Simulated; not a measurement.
Some values are withheld and marked by numbers in brackets.

```xyz
14
Lattice="0.000 5.370 5.370 5.370 0.000 5.370 5.370 5.370 0.000" Properties=species:S:1:pos:R:3 pbc="T T T" subject="Magnetic state of Cr2CdSe4 from several starts" method="PBEsol with U = 3.5 eV on Cr d; plane-wave spin-polarised DFT, collinear, default PAW files, self-consistent single point (and 2 further levels or steps)" program="unnamed code" settings_of_one_run="cutoff 420 eV, 6×6×6 k-mesh, Fermi-Dirac occupations, smearing width 0.1 eV, start orbitals atoms, PAW set soft 2" cost="4 runs, 48 min in all on 4 threads of Arm Neoverse V2, shared host (the runs of this entry)" notes="Functional: PBEsol with U = 3.5 eV on Cr d. The cell is a database entry; whether it is the phase that this substance takes at low temperature was not checked, so the results belong to this structure alone." lowest_state_found="ferromagnetic (initial ferro ++++)" largest_site_moment_in_that_state="[1]" net_moment_a_cell_in_that_state="12.0 μB" next_state="ferrimagnetic, 54.5 meV a magnetic atom higher"
Cr    6.713    6.713    6.713
Cr    6.713    4.027    4.027
Cr    4.027    4.027    6.713
Cr    4.027    6.713    4.027
Cd    0.000    0.000    0.000
Cd    2.685    2.685    2.685
Se    4.182    4.182    4.182
Se    9.243    6.867    6.867
Se    6.558    6.558    4.182
Se    6.867    9.243    6.867
Se    4.182    6.558    6.558
Se    9.243    9.243    9.243
Se    6.558    4.182    6.558
Se    6.867    6.867    9.243
```

**Question.** What are the withheld values?

[1] largest site moment in that state (Cr2CdSe4): 3.15 μB. Of the runs that finished, the ferromagnetic state from the start «ferro ++++» lies lowest, with moments up to 3.15 μB, 54 meV a magnetic atom below the next, a ferrimagnetic state.

[Logs and program files are shortened in this print: banners, set-up blocks, solver, clock and traceback lines can be left out without a mark of their own.]

[Logs are printed without paths, hosts, clocks, repeated set-up lines and the standing remarks that a program may print on its own settings, such as how far it seeks lower states.]

[Hosts, paths, dates, database ids (printed as entryN), source tags and the programs' standing remarks are cut or masked in the printed files.]

[Where a cell is said to come from a database of computed structures, the database is the Materials Project.]
